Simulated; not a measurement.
**Formation energy and levels of the complex V_Cd-V_Se in CdSe (P6_3mc)**

Charge states of V_Cd-V_Se in CdSe (P6_3mc), set against the band edges. Model: a cell of 72 host atoms with 1 Cd and 1 Se taken out.

Method: place-levels on r2SCAN runs: charge-transition levels and formation energies with image-charge correction and potential alignment at the atomic sites; PAW set soft_1.

Most raw output is cut from this account.

## 1. Starting point

The cell holds 70 atoms: 35 Cd and 35 Se. Its edges and angles: a = 13.023 Å, b = 13.023 Å, c = 14.159 Å, α = 90.0°, β = 90.0°, γ = 120.0°. It derives from CdSe (space group P6_3mc). Nearest the centre at fractional (0.500, 0.667, 0.469): Cd41 at 3.34 Å, Se38 at 3.34 Å, Cd67 at 3.34 Å, Se12 at 3.34 Å, Cd43 at 3.34 Å, Se36 at 3.34 Å, Cd44 at 4.17 Å, Se35 at 4.17 Å.

Screening for the image-charge correction: ε∞ = (8.02, 8.02, 8.09), ε0 = (11.43, 11.43, 12.09), computed on the host (DFPT, PBEsol, on the r2SCAN cell), and a cell off the functional's own equilibrium shifts the ionic part.

The cell's shortest repeat is 13.0 Å.

## 2. The runs of each charge state

A transition level is the Fermi level at which two charge states cost the same, so each charge needs its own total energy, at its own relaxed structure.

Each atom starts 0.05 Å or so off its site in a random direction: a symmetric start keeps its symmetry, and would miss off-centre moves and Jahn–Teller distortions. Forces are taken at one point at (¼, ¼, ¼). The cell holds 2 electrons more than the neutral one, with a uniform background that keeps it neutral on the whole.

The sampling was tested on the host first: at the k-points planned (1x1x1 shifted 0.25 0.25 0.25) its energy lies -0.014 eV an atom from the dense-mesh value, under the bound of 0.02 eV set for this test; that bounds the host's error, not the defect's.

One of the inputs; charge, spin and start change from state to state.

The input, qm2.relax/input.yaml:

```yaml
crystal:
  lattice:
    - [13.02269516, 0.0, 0.0]
    - [-6.51134758, 11.27798483, 0.0]
    - [0.0, 0.0, 14.15932694]
  atoms:
    - { symbol: Cd, position: [0.11111111, 0.22222222, 2.861e-05] }
    - { symbol: Cd, position: [0.22222222, 0.11111111, 0.25002861] }
[... 7 atom lines left out ...]
    - { symbol: Cd, position: [0.22222222, 0.44444444, 0.25002861] }
[... 1 atom line left out ...]
    - { symbol: Se, position: [0.22222222, 0.44444444, 0.43797139] }
    - { symbol: Cd, position: [0.11111111, 0.55555556, 0.50002861] }
    - { symbol: Cd, position: [0.22222222, 0.44444444, 0.75002861] }
[... 5 atom lines left out ...]
    - { symbol: Se, position: [0.22222222, 0.77777778, 0.43797139] }
[... 13 atom lines left out ...]
    - { symbol: Cd, position: [0.55555556, 0.44444444, 0.25002861] }
    - { symbol: Se, position: [0.44444444, 0.55555556, 0.18797139] }
    - { symbol: Se, position: [0.55555556, 0.44444444, 0.43797139] }
    - { symbol: Cd, position: [0.55555556, 0.44444444, 0.75002861] }
    - { symbol: Se, position: [0.44444444, 0.55555556, 0.68797139] }
[... 2 atom lines left out ...]
    - { symbol: Cd, position: [0.55555556, 0.77777778, 0.25002861] }
    - { symbol: Se, position: [0.44444444, 0.88888889, 0.18797139] }
    - { symbol: Cd, position: [0.44444444, 0.88888889, 0.50002861] }
    - { symbol: Cd, position: [0.55555556, 0.77777778, 0.75002861] }
    - { symbol: Se, position: [0.44444444, 0.88888889, 0.68797139] }
[... 13 atom lines left out ...]
    - { symbol: Cd, position: [0.77777778, 0.55555556, 0.50002861] }
[... 5 atom lines left out ...]
    - { symbol: Se, position: [0.77777778, 0.88888889, 0.18797139] }
    - { symbol: Se, position: [0.88888889, 0.77777778, 0.43797139] }
    - { symbol: Cd, position: [0.77777778, 0.88888889, 0.50002861] }
[... 1 atom line left out ...]
    - { symbol: Se, position: [0.77777778, 0.88888889, 0.68797139] }
    - { symbol: Se, position: [0.88888889, 0.77777778, 0.93797139] }
  host:
    repeats: [3, 3, 2]
    atoms:
      - { symbol: Cd, position: [0.33333333, 0.66666667, 5.722e-05] }
      - { symbol: Cd, position: [0.66666667, 0.33333333, 0.50005722] }
      - { symbol: Se, position: [0.33333333, 0.66666667, 0.37594278] }
      - { symbol: Se, position: [0.66666667, 0.33333333, 0.87594278] }
total_charge: -2
basis:
  ecutwfc: 500
  xc_grid: 2
hamiltonian:
  xc: r2scan
  pseudopotentials: { kind: paw, paw: { folder: soft_1 } }
kpoints:
  mp_grid: { grid: [1, 1, 1], shift: [0.25, 0.25, 0.25] }
scf:
  occupations: { method: fixed }
  max_iter: 80
output:
  forces: true
  charged_corrections:
    epsilon: [8.02, 8.02, 8.09]
    static_epsilon: [11.43, 11.43, 12.09]
    defect_position: [0.5, 0.666667, 0.469]
relax:
  f_tol: 0.02
  max_steps: 80
  random_displacement: { amplitude: 0.05, seed: 7175 }
checkpoint:
  write: "../qm2.relax.run"
  compress: false
  write_wavefunctions: true
  write_every: 100000
```

Started as:

```bash
$ dft run input.yaml --threads 32 --pin off --max-ram 56524MiB --backend cuda --events-out ev --progress --plain --runs-dir out --max-vram 78GiB
```

Defect states can disperse in a cell of this size, so the energy is taken again at a 2×2×2 shifted mesh, on the relaxed structure.

The run of this state that the levels use, under r2SCAN:

The input, qm2.point/input.yaml:

```yaml
crystal:
  checkpoint: "../qm2.relax.run"
  host: checkpoint
total_charge: -2
basis:
  ecutwfc: 500
  xc_grid: 2
hamiltonian:
  xc: r2scan
  pseudopotentials: { kind: paw, paw: { folder: soft_1 } }
kpoints:
  mp_grid: { grid: [2, 2, 2], shift: [0.5, 0.5, 0.5] }
scf:
  occupations: { method: fermi_dirac, width: 0.01 }
  max_iter: 80
output:
  forces: true
  eigenvalues: true
  charged_corrections:
    epsilon: [8.02, 8.02, 8.09]
    static_epsilon: [11.43, 11.43, 12.09]
    defect_position: [0.5, 0.666667, 0.469]
  eigenstates: { localisation: true }
  populations: true
  band_densities: [{ bands: [v1, v1] }, { bands: [c1, c1] }]
  write_density: true
  write_potential: true
  volumetric_format: npy
checkpoint:
  read: "../qm2.relax.run"
  write: "../qm2.point.run"
  compress: false
  write_wavefunctions: false
  write_every: 100000
```

Relaxations under r2SCAN at one point at (¼, ¼, ¼); times on 1 × NVIDIA GB200 with 32 threads of Arm Neoverse V2, shared host:

```csv
charge,moment (μB),occupations,outcome,steps,largest displacement against the far atoms (Å),time
−2,0,fixed,converged,8,0.76,18 s
−2,2,fixed,converged,9,0.49,33 s
−1,1,fixed,converged,12,0.67,42 s
0,0,fixed,converged,6,0.75,15 s
0,2,fixed,converged,13,0.64,53 s
+1,1,fixed,converged,7,0.74,36 s
+2,0,fixed,converged,7,0.72,20 s
+2,2,fixed,converged,6,0.72,31 s
```

Single points under r2SCAN at a 2×2×2 shifted mesh; times on 1 × NVIDIA GB200 with 32 threads of Arm Neoverse V2, shared host:

```csv
charge,moment (μB),occupations,outcome,time
−2,0,fermi-dirac,converged,12 s
−2,2,fermi-dirac,converged,28 s
−1,1,fermi-dirac,converged,25 s
0,0,fermi-dirac,converged,11 s
0,2,fermi-dirac,converged,28 s
+1,1,fermi-dirac,converged,27 s
+2,0,fermi-dirac,converged,13 s
+2,2,fermi-dirac,converged,26 s
```

Distances (Å) from the ideal centre to the nearest atoms after relaxation with r2SCAN:

```csv
charge,moment (μB),1.,2.,3.,4.,5.,6.
−2,0,Cd 2.78,Cd 2.82,Cd 2.86,Se 3.17,Se 3.18,Se 3.20
−2,2,Cd 2.99,Se 3.07,Cd 3.07,Se 3.16,Se 3.21,Cd 3.22
−1,1,Se 3.13,Se 3.15,Se 3.15,Cd 3.16,Cd 3.21,Cd 3.95
0,0,Se 3.08,Se 3.08,Se 3.12,Cd 3.98,Cd 4.00,Cd 4.00
0,2,Cd 3.10,Se 3.13,Cd 3.15,Se 3.16,Se 3.26,Cd 3.94
+1,1,Se 3.10,Se 3.13,Se 3.17,Cd 3.99,Cd 4.00,Cd 4.00
+2,0,Se 3.09,Se 3.13,Se 3.13,Cd 3.98,Cd 3.98,Cd 4.00
+2,2,Se 3.12,Se 3.13,Se 3.23,Cd 4.00,Cd 4.00,Cd 4.00
```

## 3. Levels against the band edges, r2SCAN

A charged cell interacts with its images and the background, and its potential has another zero than the host's. place-levels removes the first by a point-charge model, screened by the static dielectric constant since the ions have relaxed around the charge, and the second by comparing potentials at atoms far from the defect.

The host is a run of the defect-free crystal in the same cutoffs, grids and k-points, so that basis and sampling errors cancel in part in the differences. The host is run in a cell of 4 atoms on a matching mesh. Its band edges are searched through the zone by a band path, so the gap is smaller than, or equal to, that on the mesh. Chemical potentials are energies per atom of Cd (hcp) and Se (trigonal (grey) selenium), run with the same functional and cutoff.

The input, levels.point.yaml:

```yaml
host:
  run: host.point.run
states: [qm2.point.run, qm2_M2.point.run, qm1_M1.point.run, q0.point.run, q0_M2.point.run, qp1_M1.point.run, qp2.point.run, qp2_M2.point.run]
geometry_from:
  qm2.point.run: qm2.relax.run
  qm2_M2.point.run: qm2_M2.relax.run
  qm1_M1.point.run: qm1_M1.relax.run
  q0.point.run: q0.relax.run
  q0_M2.point.run: q0_M2.relax.run
  qp1_M1.point.run: qp1_M1.relax.run
  qp2.point.run: qp2.relax.run
  qp2_M2.point.run: qp2_M2.relax.run
  host.point.run: host.relax.run
chemical_potentials:
  Cd:
    energy: -8268.253598
    dataset: "<sha256 of the dataset>"
  Se:
    energy: -5478.140172
    dataset: "<sha256 of the dataset>"
epsilon: [8.02, 8.02, 8.09]
static_epsilon: [11.43, 11.43, 12.09]
vertical:
  - { from: qm2.point.run, to: qm2.point_neutral.run }
  - { from: qm2_M2.point.run, to: qm2_M2.point_neutral.run }
  - { from: qm1_M1.point.run, to: qm1_M1.point_neutral.run }
  - { from: qp1_M1.point.run, to: qp1_M1.point_neutral.run }
  - { from: qp2.point.run, to: qp2.point_neutral.run }
  - { from: qp2_M2.point.run, to: qp2_M2.point_neutral.run }
```

Started as:

```bash
$ dft place-levels levels.point.yaml -- --threads 32 --pin off --max-ram 56524MiB --backend cuda --max-vram 78GiB
```

It took 1.2 s on 32 threads of Arm Neoverse V2, shared host.

Under r2SCAN the gap is 1.10 eV, (+2/+1) 0.00 (with band filling), (+1/0) -0.01 (outside the gap) (with band filling), (0/−1) 2.01 (outside the gap), (−1/−2) 0.90 eV.

Levels between the charges placed, in eV above the valence top:

```csv
,gap (eV),(+2/+1),(+1/0),(0/−1),(−1/−2)
r2SCAN,1.10,0.00,-0.01,2.01,0.90
```

Corrections by state:

```csv
charge,moment (μB),image terms and alignment (eV),band filling (eV),ε used,"over the lowest of its charge, as the program ranks them, band filling apart (eV)"
+2,0.0,-0.365,-0.353,"principal values (11.43, 11.43, 12.09)",0.000
+1,1.0,-0.203,-0.039,"principal values (11.43, 11.43, 12.09)",0.000
0,0.0,0.121,-,-,0.000
−1,1.0,0.534,-,"principal values (11.43, 11.43, 12.09)",0.000
−2,0.0,1.165,-,"principal values (11.43, 11.43, 12.09)",0.000
+2,2.0,-0.333,-,"principal values (11.43, 11.43, 12.09)",0.019
0,2.0,0.000,-,-,1.833
−2,2.0,1.160,-,"principal values (11.43, 11.43, 12.09)",1.549
```

The charged structures listed were also run neutral, and place-levels reads from each pair, by the potential or the spins, how wide the charge is by which they differ; that can be the carrier of either run.

```csv
charge,rms radius (Å),spread where it is widest against the cell (Å),wide from (Å),reading
+2,5.5,3.54,1.95,wide
+1,3.6,2.78,1.95,wide
−1,1.2,1.20,1.95,narrow
−2,5.7,3.31,1.95,wide
```

The neutral runs of these pairs need not share the spin of the lowest neutral state, and very wide values only mean spread over the cell.

From the program's caveats on the states, each cut to its opening words:

- charge +2: it parts from the run at its places by a charge that spreads by about 3.5 Å along one vector (2 Å or more is wide), by its potential at epsilon [8.02, 8.02, [...]
- charge +2: a band-filling correction moves a carrier to the host's band edge, which changes its energy by -0.353 eV
- charge +2: its displacements don't fall off away from the defect: farther atoms stand 0.032 Å off the host's places
- charge +1 (1 μB): it parts from the run at its places by a charge that spreads by about 2.8 Å along one vector (2 Å or more is wide), by its potential at epsilon [8.02, 8.02, [...]
- charge +1 (1 μB): a band-filling correction moves a carrier to the host's band edge, which changes its energy by -0.039 eV
- charge +1 (1 μB): its displacements don't fall off away from the defect: farther atoms stand 0.029 Å off the host's places
- charge +1 (1 μB), −1 (1 μB), +2 (2 μB), 0 (2 μB), −2 (2 μB): flagged: stability check not made
- charge 0: the far atoms show a dipole or second moment of the defect's charge, for which the correction takes or leaves out 0.121 eV: further moments aren't read, and [...]
- charge −1 (1 μB): the far atoms show a dipole or second moment of the defect's charge, for which the correction takes or leaves out 0.058 eV: further moments aren't read, and [...]
- charge −2: it parts from the run at its places by a charge that spreads by about 3.3 Å along one vector (2 Å or more is wide), by its potential at epsilon [8.02, 8.02, [...]
- charge −2: its displacements don't fall off away from the defect: farther atoms stand 0.042 Å off the host's places
- charge +2 (2 μB): it parts from the run at its places by a charge that spreads by about 2.6 Å along one vector (2 Å or more is wide), by its potential at epsilon [8.02, 8.02, [...]
- charge +2 (2 μB): its moments are held at its close (magnetization.spin_locking), by a field of 0.002 eV a Bohr magneton, and its energy and levels are of the state that this [...]
- charge 0 (2 μB): its displacements don't fall off away from the defect: farther atoms stand 0.05 Å off the host's places

Formation energies (eV), elemental references (Δμ(Cd) = 0.00 eV, Δμ(Se) = 0.00 eV):

```csv
charge,Fermi level at the valence top,at the conduction bottom
+2,3.93,6.13
+1,3.93,5.03
0,3.92,3.92
−1,5.93,4.83
−2,6.83,4.63
```

## 4. Effect of the sampling

The relaxations' own energies give the levels at their sampling, for comparison.

The input, levels.relax_mesh.yaml:

```yaml
host:
  run: host.relax.run
states: [qm2.relax.run, qm2_M2.relax.run, qm1_M1.relax.run, q0.relax.run, q0_M2.relax.run, qp1_M1.relax.run, qp2.relax.run, qp2_M2.relax.run]
chemical_potentials:
  Cd:
    energy: -8268.253598
    dataset: "<sha256 of the dataset>"
  Se:
    energy: -5478.140172
    dataset: "<sha256 of the dataset>"
```

Started as:

```bash
$ dft place-levels levels.relax_mesh.yaml -- --threads 32 --pin off --max-ram 56524MiB --backend cuda --max-vram 78GiB
```

Elapsed: 0.23 s, on 32 threads.

Levels between neighbouring charges, in eV above the valence top:

```csv
,gap (eV),(+2/+1),(+1/0),(0/−1),(−1/−2)
"one point at (¼, ¼, ¼)",1.10,0.00,0.00,2.06,0.95
a 2×2×2 shifted mesh,1.10,0.00,-0.01,2.01,0.90
```

Going from one point at (¼, ¼, ¼) to a 2×2×2 shifted mesh moves the levels that carry no band-filling term by up to 0.05 eV and formation energies against the elements by up to 0.14 eV; band-filling terms, which differ between samplings, are in these energies.

## 5. Placing the levels, PBEsol

PBEsol on the same structure is run to see how far the result rests on the functional, though not on the errors that semilocal functionals share; the sampling changes too, to one point at (¼, ¼, ¼), so differences hold both changes.

The input, qm2.pbesol/input.yaml:

```yaml
crystal:
  checkpoint: "../qm2.relax.run"
  host: checkpoint
total_charge: -2
basis:
  ecutwfc: 420
  xc_grid: 2
hamiltonian:
  xc: pbesol
  pseudopotentials: { kind: paw, paw: { folder: soft_1 }, xc_functional: pbe }
kpoints:
  mp_grid: { grid: [1, 1, 1], shift: [0.25, 0.25, 0.25] }
scf:
  occupations: { method: fermi_dirac, width: 0.01 }
  max_iter: 80
output:
  forces: true
  eigenvalues: true
  charged_corrections:
    epsilon: [8.02, 8.02, 8.09]
    static_epsilon: [11.43, 11.43, 12.09]
    defect_position: [0.5, 0.666667, 0.469]
  eigenstates: { localisation: true }
  populations: true
checkpoint:
  write: "../qm2.pbesol.run"
  compress: false
  write_wavefunctions: false
  write_every: 100000
```

Run time: 4 s. Hardware: 1 × NVIDIA GB200 with 32 threads; peak memory 2 GiB; 28 s of CPU time.

The input, levels.pbesol.yaml:

```yaml
host:
  run: host.pbesol.run
states: [qm2.pbesol.run, qm2_M2.pbesol.run, qm1_M1.pbesol.run, q0.pbesol.run, q0_M2.pbesol.run, qp1_M1.pbesol.run, qp2.pbesol.run, qp2_M2.pbesol.run]
geometry_from:
  qm2.pbesol.run: qm2.relax.run
  qm2_M2.pbesol.run: qm2_M2.relax.run
  qm1_M1.pbesol.run: qm1_M1.relax.run
  q0.pbesol.run: q0.relax.run
  q0_M2.pbesol.run: q0_M2.relax.run
  qp1_M1.pbesol.run: qp1_M1.relax.run
  qp2.pbesol.run: qp2.relax.run
  qp2_M2.pbesol.run: qp2_M2.relax.run
  host.pbesol.run: host.relax.run
chemical_potentials:
  Cd:
    energy: -8184.132561
    dataset: "<sha256 of the dataset>"
  Se:
    energy: -5424.216155
    dataset: "<sha256 of the dataset>"
```

Started as:

```bash
$ dft place-levels levels.pbesol.yaml -- --threads 32 --pin off --max-ram 56524MiB --backend cuda --max-vram 78GiB
```

It took 0.47 s on 32 threads.

Under PBEsol the gap is 0.49 eV, (+2/+1) 0.00 (with band filling), (+1/0) 0.00 (with band filling), (0/−1) 1.66 (outside the gap) (with band filling), (−1/−2) 1.36 (outside the gap) (with band filling) eV.

## 6. Side by side

Levels between neighbouring charges, in eV above each run's own valence top:

```csv
,gap (eV),(+2/+1),(+1/0),(0/−1),(−1/−2),GPU time a state at this stage (restarts are quicker than cold starts)
"r2SCAN, 2×2×2 shifted mesh",1.10,0.00,-0.01,2.01,0.90,21 s
"PBEsol on r2SCAN structures, (¼, ¼, ¼)",0.49,0.00,0.00,1.66,1.36,6.9 s
```

## 7. Results

| Property | Result |
| --- | --- |
| gap of the host | 1.10 eV (r2SCAN) |
| level (plus 2/plus 1) | 0.00 eV above the valence top, not a change between lowest states (-0.31 eV above the valence top without the band-filling term) |
| level (plus 1/0) | 0.01 eV below the valence top, not a change between lowest states (-0.05 eV above the valence top without the band-filling term) |
| level (0/minus 1) | 2.01 eV above the valence top, past the conduction bottom, not a change between lowest states |
| level (minus 1/minus 2) | 0.90 eV above the valence top, not a change between lowest states |
| lowest of the charges placed, just above the valence top (0.02 eV) | 0 |
| lowest of the charges placed, just below the conduction bottom (0.02 eV) | 0 |
| lowest formation energy at mid-gap of the charges run, elemental references | 3.92 eV |

**Reading.** Of the charges placed (−2, −1, 0, +1 and +2), 0 is the lowest from 0.02 eV above the valence top to 0.02 eV below the conduction bottom, a gap of 1.10 eV. States placed: +2 at 0 μB and 2 μB; +1 at 1 μB; 0 at 0 μB and 2 μB; −1 at 1 μB; −2 at 0 μB and 2 μB. Other spin states or structures, where not listed, weren't placed. The program finds carriers beyond a band edge of the host and adds a band-filling term at charge +1 (-0.04 eV) and +2 (-0.35 eV); steps to such a charge show no bound level, and a defect level inside a band would be read the same way. Going from one point at (¼, ¼, ¼) to a 2×2×2 shifted mesh moves the levels that carry no band-filling term by up to 0.05 eV and formation energies against the elements by up to 0.14 eV; band-filling terms, which differ between samplings, are in these energies. What this leaves open: r2SCAN makes the gap too small and tends to spread out bound carriers; spin–orbit coupling, which can matter with heavy atoms, is left out; force components of up to 0.15 eV/Å remain in a run at the final settings.

[Logs are printed without paths, hosts, clocks, repeated set-up lines and the standing remarks that a program may print on its own settings, such as how far it seeks lower states.]

[Hosts, paths, dates, database ids (printed as entryN), source tags and the programs' standing remarks are cut or masked in the printed files.]

[Where a table of states has a column of steps, it counts the stored structures, which are thinned; the runs took as many ionic steps or more.]

[A defect's name tells the site on which it was built; relaxed atoms can leave that site.]

[For some hosts the program warned that the k-mesh of the response run may be too coarse for force constants and the static dielectric constant; such warnings are not shown here.]
